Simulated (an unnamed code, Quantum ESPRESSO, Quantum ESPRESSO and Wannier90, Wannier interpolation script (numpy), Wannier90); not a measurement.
# ZnAg: spin Hall conductivity from Wannier functions

Aim: the intrinsic spin Hall conductivity of ZnAg and its change with filling.

Main program and level: Quantum ESPRESSO and Wannier90; PBE, plane waves, spinors with spin–orbit coupling; Wannier interpolation.

## 1. Starting point

Symmetry: Cm, No. 8, monoclinic system. The conventional cell has a = 4.975 Å, b = 2.873 Å, c = 4.418 Å, α = 90.00°, β = 90.38°, γ = 90.00°. Nearest to Zn lie 6 Ag at 2.75 to 2.77 Å and 6 Zn at 2.87 Å. Nearest to Ag lie 6 Zn at 2.75 to 2.77 Å and 6 Ag at 2.87 Å. Farther neighbours are not listed.

The cell is taken from the Materials Project. The cell comes from a database of computed structures and need not be a phase that has been made.

## 2. Self-consistent run

Without spin–orbit coupling the spin Hall conductivity of a non-magnetic crystal vanishes, so the run uses two-component states. It also sets the energy scale for the windows of the Wannier step.

scf.in reads:

```
&control
  calculation = 'scf', prefix = 'w', outdir = './tmp', pseudo_dir = './pseudo'
/
&system
  ibrav = 0, nat = 2, ntyp = 2
  ecutwfc = 85
  occupations = 'smearing', smearing = 'fd', degauss = 0.003675
  nbnd = 55
  noncolin = .true., lspinorb = .true.
/
&electrons
  conv_thr = 1e-09, mixing_beta = 0.4, mixing_mode = 'local-TF', electron_maxstep = 100
/
CELL_PARAMETERS angstrom
 2.48732606 -1.43633669 0.00000000
 2.48732606 1.43633669 0.00000000
 -0.02903794 0.00000000 4.41755164
ATOMIC_SPECIES
 Zn 1.0 Zn.upf
 Ag 1.0 Ag.upf
ATOMIC_POSITIONS crystal
 Zn 0.33332127 0.33332127 0.24999943
 Ag 0.66667473 0.66667473 0.75000157
K_POINTS automatic
 8 8 5 0 0 0
```

The run is started by

```sh
OMP_NUM_THREADS=1 mpirun -n 4 pw.x -nk 4 -in scf.in > scf.out
```

The program printed:

```text
[excerpt: banner, timings and solver notes left out]
Program PWSCF v.7.5 starts
     bravais-lattice index     =            0
     lattice parameter (alat)  =       5.4278  a.u.
     unit-cell volume          =     213.0086 (a.u.)^3
     number of atoms/cell      =            2
     number of atomic types    =            2
     number of electrons       =        39.00
     number of Kohn-Sham states=           55
     kinetic-energy cutoff     =      85.0000  Ry
     charge density cutoff     =     340.0000  Ry
     scf convergence threshold =      1.0E-09
     mixing beta               =       0.4000
     number of iterations used =            8  local-TF  mixing
     Exchange-correlation= PBE
                           (   1   4   3   4   0   0   0)
     Non magnetic calculation with spin-orbit
     celldm(1)=   5.427777  celldm(2)=   0.000000  celldm(3)=   0.000000
     celldm(4)=   0.000000  celldm(5)=   0.000000  celldm(6)=   0.000000
     crystal axes: (cart. coord. in units of alat)
               a(1) = (   0.865983  -0.500073   0.000000 )
               a(2) = (   0.865983   0.500073   0.000000 )
               a(3) = (  -0.010110   0.000000   1.538008 )
     reciprocal axes: (cart. coord. in units 2 pi/alat)
               b(1) = (  0.577378 -0.999855  0.003795 )
               b(2) = (  0.577378  0.999855  0.003795 )
               b(3) = ( -0.000000  0.000000  0.650192 )
     PseudoPot. # 1 for Zn read from file:
     ./pseudo/Zn.upf
     Pseudo is Norm-conserving + core correction, Zval = 20.0
     Generated using ONCVPSP code by D. R. Hamann
     PseudoPot. # 2 for Ag read from file:
     ./pseudo/Ag.upf
     Pseudo is Norm-conserving + core correction, Zval = 19.0
     Generated using ONCVPSP code by D. R. Hamann
     atomic species   valence    mass     pseudopotential
     Zn               20.00     1.00000     Zn( 1.00)
     Ag               19.00     1.00000     Ag( 1.00)
      2 Sym. Ops. (no inversion) found
   Cartesian axes
     site n.     atom                  positions (alat units)
         1        Zn     tau(   1) = (   0.5747740  -0.0000000   0.3845010  )
         2        Ag     tau(   2) = (   1.1470762  -0.0000000   1.1535082  )
     number of k points=    93  Fermi-Dirac smearing, width (Ry)=  0.0037
                       cart. coord. in units 2pi/alat
        k(    1) = (   0.0000000   0.0000000   0.0000000), wk =   0.0031250
        k(    2) = (   0.0000000   0.0000000   0.1300384), wk =   0.0062500
[... cut ...]
   -62.6285 -62.6285 -42.6903 -42.6903 -37.6309 -37.6309 -37.5564 -37.5564
     8.9046   8.9046   9.1073   9.1073   9.3832   9.3832   9.5863   9.5863
    10.0389  10.0389  10.5912  10.5912  11.0015  11.0015  11.6422  11.6422
    12.5713  12.5713  13.5083  13.5083  14.3783  14.3783  16.4056  16.4056
    22.1667  22.1667  22.5319  22.5319  25.2799  25.2799  25.3092  25.3092
    25.5387  25.5387  30.4088  30.4088  33.0581  33.0581  33.8975
          k =-0.5774 0.0000 0.1262 (  2826 PWs)   bands (ev):
  -109.4713-109.4713 -75.6651 -75.6651 -65.7016 -65.7016 -62.6423 -62.6423
   -62.6285 -62.6285 -42.6903 -42.6903 -37.6309 -37.6309 -37.5564 -37.5564
     8.8681   8.9164   9.0332   9.0971   9.3330   9.5638   9.6328   9.6402
    10.0307  10.0488  10.4056  10.4867  10.9134  11.0321  11.8581  11.9699
    12.4929  12.4965  13.5043  13.5122  14.8597  14.8665  16.1266  16.1293
    20.4429  20.5409  21.3402  21.4659  25.7794  25.7839  26.9132  26.9230
    27.8477  27.9043  30.1041  30.1161  32.2222  32.2229  33.3501
          k =-0.5774 0.0000 0.2563 (  2830 PWs)   bands (ev):
  -109.4713-109.4713 -75.6651 -75.6651 -65.7016 -65.7016 -62.6423 -62.6423
   -62.6285 -62.6285 -42.6903 -42.6903 -37.6310 -37.6309 -37.5564 -37.5564
     8.8739   8.9410   9.0321   9.0510   9.3188   9.4183   9.7178   9.7226
    10.0314  10.0400  10.3900  10.4090  10.9174  10.9773  12.2105  12.2370
    12.5290  12.5476  13.5096  13.5147  15.3782  15.3887  16.1590  16.1615
    18.5007  18.5098  20.2839  20.3048  27.0272  27.0292  29.3360  29.3582
    29.7224  29.7393  29.9698  29.9981  31.4950  31.5467  33.6561
     the Fermi energy is    16.9667 ev
!    total energy              =    -728.04178038 Ry
     estimated scf accuracy    <          2.1E-10 Ry
     smearing contrib. (-TS)   =      -0.00079323 Ry
     internal energy E=F+TS    =    -728.04098714 Ry
     The total energy is F=E-TS. E is the sum of the following terms:
     one-electron contribution =    -382.39773430 Ry
     hartree contribution      =     208.88572409 Ry
     xc contribution           =     -91.25592455 Ry
     ewald contribution        =    -463.27305237 Ry
     convergence has been achieved in  11 iterations
     XML data file, charge density, pseudopotentials, collected wavefunctions
     Called by init_run:
     Called by electrons:
     Called by c_bands:
     Called by *egterg:
     Called by h_psi:
                                        0.00s GPU  (     966 calls)
     General routines
     Parallel routines
=------------------------------------------------------------------------------=
   JOB DONE.
=------------------------------------------------------------------------------=
=------------------------------------------------------------------------------=
   JOB DONE.
=------------------------------------------------------------------------------=
```

It took 94 s on 4 MPI ranks of Arm Neoverse V2, shared host.

Numbers from this step:

```yaml
fermi_energy: 16.97 eV
```

The run, held to time reversal, converged; its Fermi energy lies at 16.97 eV on this program's zero.

## 3. Reference path

A path that lies mostly off the mesh serves as the test of the interpolation.

bands.in reads:

```
&control
  calculation = 'bands', prefix = 'w', outdir = './tmp', pseudo_dir = './pseudo', verbosity = 'low'
/
&system
  ibrav = 0, nat = 2, ntyp = 2
  ecutwfc = 85
  occupations = 'smearing', smearing = 'fd', degauss = 0.003675
  nbnd = 55
  noncolin = .true., lspinorb = .true.
/
&electrons
  conv_thr = 1e-09, mixing_beta = 0.4, mixing_mode = 'local-TF', electron_maxstep = 100, diago_full_acc = .true.
/
CELL_PARAMETERS angstrom
 2.48732606 -1.43633669 0.00000000
 2.48732606 1.43633669 0.00000000
 -0.02903794 0.00000000 4.41755164
ATOMIC_SPECIES
 Zn 1.0 Zn.upf
 Ag 1.0 Ag.upf
ATOMIC_POSITIONS crystal
 Zn 0.33332127 0.33332127 0.24999943
 Ag 0.66667473 0.66667473 0.75000157
K_POINTS crystal_b
6
 0.00000000 0.00000000 0.00000000 10
 -0.33336924 0.33336924 0.00000000 10
 -0.66663076 -0.33336924 -0.00000000 10
 -0.50000000 -0.50000000 -0.00000000 10
 0.00000000 0.00000000 0.00000000 10
 -0.50000000 -0.50000000 0.50000000 10
```

The run is started by

```sh
OMP_NUM_THREADS=1 mpirun -n 4 pw.x -nk 4 -in bands.in > bands.out
```

The program printed:

```text
[excerpt: banner, timings and solver notes left out]
[banner, memory and clock lines left out]
     bravais-lattice index     =            0
     lattice parameter (alat)  =       5.4278  a.u.
     unit-cell volume          =     213.0086 (a.u.)^3
     number of atoms/cell      =            2
     number of atomic types    =            2
     number of electrons       =        39.00
     number of Kohn-Sham states=           55
     kinetic-energy cutoff     =      85.0000  Ry
     charge density cutoff     =     340.0000  Ry
     Exchange-correlation= PBE
[...]
-109.4716-109.4716 -75.6650 -75.6650 -65.7018 -65.7018 -62.6425 -62.6425
   -62.6287 -62.6287 -42.6903 -42.6903 -37.6309 -37.6309 -37.5564 -37.5564
     8.9226   8.9226   9.0270   9.0270   9.3463   9.3463   9.7358   9.7358
    10.0346  10.0346  10.3978  10.3978  10.9480  10.9480  12.2257  12.2257
    12.6196  12.6196  13.5141  13.5141  15.2559  15.2559  16.5530  16.5530
    17.9952  17.9952  20.1598  20.1598  27.4349  27.4349  29.3910  29.3910
    29.4526  29.4526  30.2042  30.2042  32.5320  32.5320  33.6609
     XML data file, pseudopotentials, collected wavefunctions
                                        0.00s GPU  (     648 calls)
                                        0.00s GPU  (     648 calls)
```

Run time: 33 s. Hardware: 4 MPI ranks.

## 4. States on the Wannier mesh

This interface needs every point of a uniform mesh, without symmetry, and many empty states for the outer window.

nscf.in reads:

```
&control
  calculation = 'nscf', prefix = 'w', outdir = './tmp', pseudo_dir = './pseudo', verbosity = 'low'
/
&system
  ibrav = 0, nat = 2, ntyp = 2
  ecutwfc = 85
  occupations = 'smearing', smearing = 'fd', degauss = 0.003675
  nbnd = 90
  noncolin = .true., lspinorb = .true.
  nosym = .true., noinv = .true.
/
&electrons
  conv_thr = 1e-09, mixing_beta = 0.4, mixing_mode = 'local-TF', electron_maxstep = 100, diago_full_acc = .true.
/
CELL_PARAMETERS angstrom
 2.48732606 -1.43633669 0.00000000
 2.48732606 1.43633669 0.00000000
 -0.02903794 0.00000000 4.41755164
ATOMIC_SPECIES
 Zn 1.0 Zn.upf
 Ag 1.0 Ag.upf
ATOMIC_POSITIONS crystal
 Zn 0.33332127 0.33332127 0.24999943
 Ag 0.66667473 0.66667473 0.75000157
K_POINTS crystal
108
 0.0000000000 0.0000000000 0.0000000000 0.00925926
 0.0000000000 0.0000000000 0.3333333333 0.00925926
 0.0000000000 0.0000000000 0.6666666667 0.00925926
 ... (the rest of the uniform mesh)
```

The run is started by

```sh
OMP_NUM_THREADS=1 mpirun -n 4 pw.x -nk 4 -in nscf.in > nscf.out
```

The program printed:

```text
[excerpt: banner, timings and solver notes left out]
[banner, memory and clock lines left out]
     bravais-lattice index     =            0
     lattice parameter (alat)  =       5.4278  a.u.
     unit-cell volume          =     213.0086 (a.u.)^3
     number of atoms/cell      =            2
     number of atomic types    =            2
     number of electrons       =        39.00
     number of Kohn-Sham states=           90
     kinetic-energy cutoff     =      85.0000  Ry
     charge density cutoff     =     340.0000  Ry
[...]
Dense  grid:    22551 G-vectors     FFT dimensions: (  32,  32,  50)
     The potential is recalculated from file :
     ./tmp/w.save/charge-density
     Starting wfcs are   40 randomized atomic wfcs +   50 random wfcs
     Band Structure Calculation
     End of band structure calculation
     Number of k-points >= 100: set verbosity='high' to print the bands.
     the Fermi energy is    17.2977 ev
     (compare with:    16.9667 eV, computed in scf)
     XML data file, pseudopotentials, collected wavefunctions
                                        0.00s GPU  (     871 calls)
                                        0.00s GPU  (     871 calls)
```

Wall time 2.1 min (4 MPI ranks).

## 5. The interface to Wannier90

Overlaps between neighbouring points give spreads and the position operator; the spin matrices serve the spin current.

pw2wan.in reads:

```
&inputpp
  outdir = './tmp', prefix = 'w', seedname = 'w'
  write_mmn = .true., write_amn = .true., write_spn = .true., spn_formatted = .true.
/
```

The run is started by

```sh
OMP_NUM_THREADS=1 mpirun -n 4 pw2wannier90.x -in pw2wan.in > pw2wannier90.out
```

The program printed:

```text
[excerpt: banner, timings and solver notes left out]
[banner, memory and clock lines left out]
     Reading nscf_save data
     ./tmp/w.save/
     IMPORTANT: XC functional enforced from input :
     Exchange-correlation= PBE
                           (   1   4   3   4   0   0   0)
     Any further DFT definition will be discarded
     Please, verify this is what you really want
     Reading collected, re-writing distributed wavefunctions
      Spin CASE ( non-collinear )
  Wannier mode is: standalone
  -----------------
  *** Reading nnkp
  -----------------
[...]
0.574772   -0.000000    0.384502  1  1  1    1.000000
[... cut ...]
  *** Compute  A projections
  Number of local k points =      108
  AMN calculated
  ---------------
  *** Compute  M
  ---------------
  Number of local k points =      108
  MMN calculated
  ------------------
  *** Compute  Spin
  ------------------
  Number of local k points =      108
  SPIN calculated
  *** Orbital terms are not computed
  *** SHC terms are not computed
  ----------------
  *** Write bands
  ----------------
  *** Plot info is not printed
  *** Parity info is not printed
  ------------
  *** Stop pp
  ------------
     Internal routines:
     Internal routines:
```

Elapsed: 41 s, on 4 MPI ranks.

## 6. Wannier90

Wannier90 first disentangles the subspace, then fixes the gauge.

w.win reads:

```
num_wann = 36
num_bands = 74
exclude_bands = 1-16
dis_win_max = 55.93
dis_froz_max = 19.97
dis_num_iter = 200
dis_conv_tol = 1e-7
dis_mix_ratio = 0.8
num_iter = 200
conv_tol = 1e-6
conv_window = 4
num_print_cycles = 50
guiding_centres = true
spinors = true
spn_formatted = true
write_u_matrices = true
begin projections
f=0.333321,0.333321,0.249999:s;p;d
f=0.666675,0.666675,0.750002:s;p;d
end projections
begin unit_cell_cart
ang
 2.48732606 -1.43633669 0.00000000
 2.48732606 1.43633669 0.00000000
 -0.02903794 0.00000000 4.41755164
end unit_cell_cart
begin atoms_frac
Zn 0.33332127 0.33332127 0.24999943
Ag 0.66667473 0.66667473 0.75000157
end atoms_frac
mp_grid = 6 6 3
begin kpoints
 0.0000000000 0.0000000000 0.0000000000
 0.0000000000 0.0000000000 0.3333333333
 0.0000000000 0.0000000000 0.6666666667
 ... (the rest of the uniform mesh)
end kpoints
```

The run is started by

```sh
OMP_NUM_THREADS=1 mpirun -n 4 wannier90.x w > wannier90.out
```

The program printed:

```text
[excerpt: banners, tables of k-points and intermediate centres left out]
                                    SYSTEM
                                    ------
                              Lattice Vectors (Ang)
                    a_1     2.487326  -1.436337   0.000000
                    a_2     2.487326   1.436337   0.000000
                    a_3    -0.029038   0.000000   4.417552
                   Unit Cell Volume:      31.56462  (Ang^3)
                        Reciprocal-Space Vectors (Ang^-1)
                    b_1     1.263040  -2.187226   0.008302
                    b_2     1.263040   2.187226   0.008302
                    b_3    -0.000000   0.000000   1.422323
 *----------------------------------------------------------------------------*
 |   Site       Fractional Coordinate          Cartesian Coordinate (Ang)     |
 +----------------------------------------------------------------------------+
 | zn   1   0.33332   0.33332   0.25000   |    1.65090   0.00000   1.10439    |
 | ag   1   0.66667   0.66667   0.75000   |    3.29470  -0.00000   3.31317    |
 *----------------------------------------------------------------------------*
                                ------------
                                K-POINT GRID
                                ------------
             Grid size =  6 x  6 x  3      Total points =  108
 *---------------------------------- MAIN ------------------------------------*
 |  Number of Wannier Functions               :                36             |
 |  Number of Objective Wannier Functions     :                36             |
 |  Number of input Bloch states              :                74             |
[... cut ...]
  WF centre and spread    4  (  1.729323, -0.154174,  1.627107 )     1.00557769
  WF centre and spread    5  (  1.740369,  0.002263,  1.065566 )     0.46565933
  WF centre and spread    6  (  1.740808,  0.002183,  1.066531 )     0.46528014
  WF centre and spread    7  (  1.988866,  0.633944,  1.043882 )     0.99048671
  WF centre and spread    8  (  1.989141,  0.633408,  1.041942 )     0.98934512
  WF centre and spread    9  (  1.670783, -0.029587,  0.963212 )     0.51240202
  WF centre and spread   10  (  1.671801, -0.027438,  0.955262 )     0.52094649
  WF centre and spread   11  (  1.586514,  0.001772,  1.149413 )     0.40623804
  WF centre and spread   12  (  1.587931,  0.001715,  1.148606 )     0.40416726
  WF centre and spread   13  (  1.664315,  0.091471,  1.138027 )     0.44462549
  WF centre and spread   14  (  1.663943,  0.089516,  1.138960 )     0.44099448
  WF centre and spread   15  (  1.972898, -0.546345,  0.855943 )     1.00167318
  WF centre and spread   16  (  1.973420, -0.552164,  0.864555 )     0.99939544
  WF centre and spread   17  (  1.566032, -0.002431,  1.105663 )     0.42970835
  WF centre and spread   18  (  1.566032, -0.002623,  1.105614 )     0.42959197
  WF centre and spread   19  (  2.702486, -0.104053,  3.218836 )     1.03920768
  WF centre and spread   20  (  2.706651,  0.107484,  3.216970 )     1.03638715
  WF centre and spread   21  (  3.186040, -0.202015,  3.879649 )     0.98103038
  WF centre and spread   22  (  3.181358,  0.198974,  3.882661 )     0.98288783
  WF centre and spread   23  (  3.947321,  0.007220,  3.469128 )     1.07594430
  WF centre and spread   24  (  3.947584,  0.000328,  3.471022 )     1.07581417
  WF centre and spread   25  (  3.220109,  0.493219,  2.946764 )     0.99976179
  WF centre and spread   26  (  3.211762, -0.494988,  2.950233 )     0.99850744
  WF centre and spread   27  (  3.411068, -0.200992,  2.735634 )     0.99834517
  WF centre and spread   28  (  3.412405,  0.196998,  2.733333 )     1.00085237
  WF centre and spread   29  (  3.315148,  0.000574,  3.296335 )     0.63859238
  WF centre and spread   30  (  3.315391, -0.000674,  3.297567 )     0.63852056
  WF centre and spread   31  (  3.222959,  0.413815,  3.650462 )     0.95484177
  WF centre and spread   32  (  3.224559, -0.408637,  3.646597 )     0.95026914
  WF centre and spread   33  (  3.314467, -0.462450,  3.311878 )     0.92179728
  WF centre and spread   34  (  3.312417,  0.463662,  3.311343 )     0.92333528
  WF centre and spread   35  (  3.333255,  0.055412,  3.309646 )     0.64796523
  WF centre and spread   36  (  3.340810, -0.063461,  3.308668 )     0.65366224
  Sum of centres and spreads ( 89.020959,  0.003014, 79.539701 )    29.03908807
         Spreads (Ang^2)       Omega I      =    22.649444579
        ================       Omega D      =     0.016794932
                               Omega OD     =     6.372848501
    Final Spread (Ang^2)       Omega Total  =    29.039088012
 Writing checkpoint file w.chk... done
 *---------------------------------------------------------------------------*
 |                               PLOTTING                                    |
 *---------------------------------------------------------------------------*
 *===========================================================================*
 *===========================================================================*
 All done: wannier90 exiting
```

Hardware: 4 MPI ranks.

Read from the output:

* gauge-invariant spread: 22.65 Å²
* diagonal spread: 0.01679 Å²
* off-diagonal spread: 6.373 Å²
* total spread: 29.04 Å²

(Continued in part 2 of 2.)

[Logs and program files are shortened in this print: banners, set-up blocks, solver, clock and traceback lines can be left out without a mark of their own.]

[Logs are printed without paths, hosts, clocks, repeated set-up lines and the standing remarks that a program may print on its own settings, such as how far it seeks lower states.]

[Hosts, paths, dates, database ids (printed as entryN), source tags and the programs' standing remarks are cut or masked in the printed files.]

[Where a cell is said to come from a database of computed structures, the database is the Materials Project.]

[Lattice constants of own cells that a recipe calls measured were typed without a cited source.]
